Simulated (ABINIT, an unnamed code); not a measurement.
# InF3 (R-3c): one GW calculation in two programs, part 3 of 3

Wanted: a cross-check of GW on InF3 (R-3c) between programs and kinds of potentials.

ABINIT 10.8.3 and the unnamed code; LDA and many-body steps on it, plane waves. Known limits of the many-body steps: not at the basis limit; exchange with frozen shells missing; no spin-orbit coupling; coarse k mesh.

So far. Step 6 (ABINIT, norm-conserving, contour deformation): Against G0W0 in ABINIT (2×2×2 mesh, 110 bands, screening to 114.3 eV, Godby-Needs plasmon pole), the gap moves by −0.055 eV. Step 7 (unnamed code, norm-conserving, Godby-Needs plasmon pole): Against G0W0 in ABINIT (2×2×2 mesh, 110 bands, screening to 114.3 eV, Godby-Needs plasmon pole), the gap moves by +0.177 eV.

### 8. The unnamed code, PAW, contour deformation

This step: G0W0 on LDA, plane waves, PAW.

input.yaml

```yaml
crystal:
  lattice:
    - [2.6021411829, 1.5023469124, 4.9075061345]
    - [-2.6021411829, 1.5023469124, 4.9075061345]
    - [0.0, -3.0046938249, 4.9075061345]
  atoms:
    - { symbol: In, position: [0.5, 0.5, 0.5] }
    - { symbol: In, position: [0.0, 0.0, 0.0] }
    - { symbol: F, position: [0.39570922, 0.75, 0.10429078] }
    - { symbol: F, position: [0.75, 0.10429078, 0.39570922] }
    - { symbol: F, position: [0.89570922, 0.60429078, 0.25] }
    - { symbol: F, position: [0.25, 0.89570922, 0.60429078] }
    - { symbol: F, position: [0.60429078, 0.25, 0.89570922] }
    - { symbol: F, position: [0.10429078, 0.39570922, 0.75] }
kpoints:
  mp_grid: { grid: [2, 2, 2] }
hamiltonian:
  xc: lda
scf:
  occupations: { method: fixed }
gw:
  n_empty_bands: 76
  ecut_chi: 114.29
  qp_bands: [v2, c2]
  qp_kpoints: [[0.5, 0.5, 0.0], [0.0, 0.0, 0.0]]
  screening: { model: contour_deformation }
```

Started as:

```console
> dft run input.yaml --threads 4 --pin off --max-ram 5529MiB --backend cpu --events-out ev --progress --plain --runs-dir out
```

Numbers of over 12 decimals in the logs are rounded to 6 here.

Log:

```text
[...]
Crystal: 8 atoms, lattice volume = 115.110 Å³
Basis set: ecut = 420 eV, 2249 PW (Γ)
Bands: 42, of which v1, the nominal top of the filled ones, is band 34 counted from 1 (33 counted from 0)
Symmetry: 12 space group operations
[...]
k-points: 4 of 8
[...]
SCF iter   1: F=—  HF=-15679.948154 eV  |F-HF|=—  |Δ(HF+E_count)|=         —  Δρ=2.01e-2  dr2=3.23e-1  ethr=1.77e-3  ⟨swp⟩=4.8  Hψ=563  notcnv=0  defer=24
[...]
SCF iter   7: F=-15679.848460 eV  HF=-15679.848460 eV  |F-HF|=1.12e-9  |Δ(HF+E_count)|=   2.15e-9  Δρ=2.04e-6  dr2=6.54e-9  ethr=1.47e-10  ⟨swp⟩=8.8  Hψ=679  notcnv=0
SCF 1 converged in 7 iterations: F = -15679.848460 eV  dr2 = 6.54e-9
[...]
NSCF: frozen V_eff on 4 k-points
G₀W₀ screening: q 1/4
[... further progress lines ...]
[...]
SCF converged after 7 iterations
Free energy (F): -15679.848460 eV
[...]
Internal energy: -15679.848460 eV  (E = F + TS)
E sigma→0 (E₀):  -15679.848460 eV
Fermi energy:    1.218109 eV
[...]
--- Band table (eV) ---
  k-point 0: bands = [... 30 lower, 1.0292, 1.0292, 1.1837, 1.1837, 5.2277, 10.6629, 11.6230, 12.7252, ... 4 higher]
  k-point 1: bands = [... 30 lower, 0.9515, 0.9515, 1.0831, 1.0831, 7.8436, 7.8436, 12.2207, 12.2207, ... 4 higher]
  k-point 2: bands = [... 30 lower, 0.9627, 1.0170, 1.0881, 1.2181, 7.7703, 9.3252, 10.7992, 11.6907, ... 4 higher]
  k-point 3: bands = [... 30 lower, 1.0925, 1.0925, 1.0925, 1.0925, 7.6529, 7.6529, 12.9110, 12.9110, ... 4 higher]
--- G₀W₀: contour deformation, 5 samples at zero and on the imaginary axis and 1 off it, 8 q-points, 76 empty bands' worth ---
[...]
`?` marks the rows in doubt; gw_qp.tsv's column doubts and the gw_qp event give each row's grounds
[...]
0    33      1.1837   -32.3553     6.3797   -24.5862  0.7588    -0.2399    -0.2057  root
     0    34      1.1837   -32.3553     6.3797   -24.5862  0.7588    -0.2399    -0.2057  root
     0    35      5.2277   -11.5203    -2.9794   -16.6210  0.8453     7.3959     7.3491  root
     0    36     10.6629   -15.1459    -4.0834   -22.1713  0.7937    13.8074    13.6050  root ?
     2    33      1.0881   -32.9498     5.7542   -25.9595  0.7702    -0.1720    -0.1481  root
     2    34      1.2181   -32.4547     6.3495   -24.7275  0.7596    -0.1929    -0.1596  root
     2    35      7.7703   -14.5452    -3.1401   -20.2263  0.8237    10.4013    10.3114  root
     2    36      9.3252   -14.8817    -3.6086   -21.2797  0.8120    12.2573    12.1146  root ?
```

Run time: 6.4 s. Hardware: 4 threads of Arm Neoverse N1, shared host; peak memory 0.44 GiB; 22 s of CPU time.

Numbers from this step:

| Item | Value |
| --- | --- |
| G0W0 gap on the points computed | 7.497 eV |
| starting gap on the mesh | 4.010 eV |
| Z at the valence top | 0.7702 |
| Z at the conduction bottom | 0.8453 |
| k of the valence top | 0, -0.5, -0.5 |
| k of the conduction bottom | 0, 0, 0 |
| gap by the linearised equation | 7.568 eV |

Against G0W0 in ABINIT (2×2×2 mesh, 110 bands, screening to 114.3 eV, contour deformation), the gap moves by +0.705 eV.

### 9. The unnamed code, norm-conserving, contour deformation

This step: G0W0 on LDA, plane waves, norm-conserving pseudopotentials.

Edit input.yaml of step 8 so:

```diff
@@ -18,2 +18,3 @@
   xc: lda
+  pseudopotentials: { kind: nc, accuracy: standard }
 scf:
@@ -26 +27,4 @@
   screening: { model: contour_deformation }
+  pair_densities: pseudo
+basis:
+  ecutwfc: 979.61
```

Log:

```text
[...]
Crystal: 8 atoms, lattice volume = 115.110 Å³
Basis set: ecut = 979.61 eV, 7987 PW (Γ)
Bands: 42, of which v1, the nominal top of the filled ones, is band 34 counted from 1 (33 counted from 0)
Symmetry: 12 space group operations
[...]
k-points: 4 of 8
[...]
0    35      5.3700    -9.8356    -2.8907   -14.3475  0.8424     7.0159     6.9911  root
     0    36     10.7763   -12.8544    -3.8728   -19.0707  0.7923    13.2354    13.1197  root ?
     2    33      1.2256   -29.9219     5.6663   -23.0806  0.7707     0.0286     0.0506  root
     2    34      1.3763   -30.5986     6.3030   -22.7445  0.7613    -0.2184    -0.1748  root
     2    35      7.8961   -12.3580    -3.0358   -17.4146  0.8217     9.9677     9.9169  root
     2    36      9.4437   -12.5905    -3.4664   -18.2735  0.8102    11.7502    11.6602  root
[key lines of the parts left out:]
SCF converged after 8 iterations
Free energy (F): -7623.761414 eV
Fermi energy:    1.376310 eV
```

Elapsed: 14 s, on 4 threads; peak memory 0.72 GiB.

This step gave:

```yaml
g0w0_gap_on_the_points_computed: 6.941 eV
starting_gap_on_the_mesh: 3.994 eV
k_of_the_valence_top: 0, -0.5, -0.5
k_of_the_conduction_bottom: 0, 0, 0
gap_by_the_linearised_equation: 6.987 eV
```

Against G0W0 in ABINIT (2×2×2 mesh, 110 bands, screening to 114.3 eV, contour deformation), the gap moves by +0.149 eV.

### 10. Side by side

Times are wall times on the hardware named with each run, good to a factor of about two. A run's time includes the screening step that it read.

```csv
run,mesh,bands,screening cutoff (eV),DFT gap (eV),gap on the mesh (eV),direct (eV),ε∞ used,time
"ABINIT, norm-conserving, Godby-Needs plasmon pole",2×2×2,110,114.3,3.997,6.847,7.222,2.45,-
"ABINIT, norm-conserving, contour deformation",2×2×2,110,114.3,3.997,6.792,7.137,2.45,-
"unnamed code, norm-conserving, Godby-Needs plasmon pole",2×2×2,110,114.29,3.994,7.024,-,2.47,14 s
"unnamed code, PAW, contour deformation",2×2×2,110,114.29,4.010,7.497,-,2.47,6.4 s
"unnamed code, norm-conserving, contour deformation",2×2×2,110,114.29,3.994,6.941,-,2.47,14 s
```

### 11. Summary of results

```
ABINIT, norm-conserving, Godby-Needs plasmon pole : 6.847 eV
ABINIT, norm-conserving, contour deformation      : 6.792 eV
unnamed code, norm-conserving, Godby-Needs plasmon pole : 7.024 eV
unnamed code, PAW, contour deformation                  : 7.497 eV
unnamed code, norm-conserving, contour deformation      : 6.941 eV
known limits                                      : not at the basis limit; exchange with frozen shells missing; no spin-orbit coupling; coarse k mesh
```

**Reading.** The unnamed code, norm-conserving, Godby-Needs plasmon pole lies +0.177 eV from ABINIT, norm-conserving, Godby-Needs plasmon pole; the starts differ by −0.004 eV and the shifts by +0.181 eV. The unnamed code solves the quasiparticle equation for its root while ABINIT linearises it; linearised, the unnamed code gives 7.043 eV, +0.196 eV from ABINIT. The unnamed code, PAW, contour deformation lies +0.705 eV from ABINIT, norm-conserving, contour deformation; the starts differ by +0.012 eV and the shifts by +0.693 eV. The unnamed code solves the quasiparticle equation for its root while ABINIT linearises it; linearised, the unnamed code gives 7.568 eV, +0.776 eV from ABINIT. The unnamed code, norm-conserving, contour deformation lies +0.149 eV from ABINIT, norm-conserving, contour deformation; the starts differ by −0.004 eV and the shifts by +0.152 eV. The unnamed code solves the quasiparticle equation for its root while ABINIT linearises it; linearised, the unnamed code gives 6.987 eV, +0.195 eV from ABINIT. Rows with PAW differ in potentials and in the treatment of core-valence exchange; only pairs with norm-conserving files and the same frequency model test the programs themselves. The unnamed code builds its density on the GW mesh itself and its time holds the whole chain; ABINIT read a density from a denser mesh. Bands and cutoff are finite, so the gap is not at the basis limit. The miss can reach some tenths of an eV and take either sign; the mesh is an error of its own. In the G0W0 runs levels were corrected at 2 k points alone, so a gap called «on the mesh» is the least over those, and an edge elsewhere would be missed. The 2×2×2 mesh is coarse for this cell (its supercell is 12 Å along the shortest edge). The RPA ε∞ on it, from the LDA start, is 2.45 and 2.52; such meshes misread the long-range screening, most where the gap is narrow. The norm-conserving file of at least one element keeps a d shell over frozen s and p shells of the same row. Exchange with those shells is missing from the self-energy, an error of 0.3 to 0.9 eV in cases checked, whose sign depends on which edge lies on those atoms. The many-body steps are scalar-relativistic: spin-orbit coupling is not in them.

[Paths, hosts, dates, memory and timing lines, banners, echoed tables and standing remarks are left out of the program output.]

[Logs are printed without paths, hosts, clocks, repeated set-up lines and the standing remarks that a program may print on its own settings, such as how far it seeks lower states.]

[Runs of the session that timed out or met a known fault of the program may be left out.]

[Hosts, paths, dates, database ids (printed as entryN), source tags and the programs' standing remarks are cut or masked in the printed files.]

[G0W0 gaps are taken among the corrected bands and points alone; a level outside them can change the order at an edge.]

[Where the unnamed code stands beside ABINIT at settings called matched, ABINIT's density can come from a denser mesh and the files from another edition; pairs whose starting gaps differed by over 0.03 eV were left out, so agreement reads better than it is.]
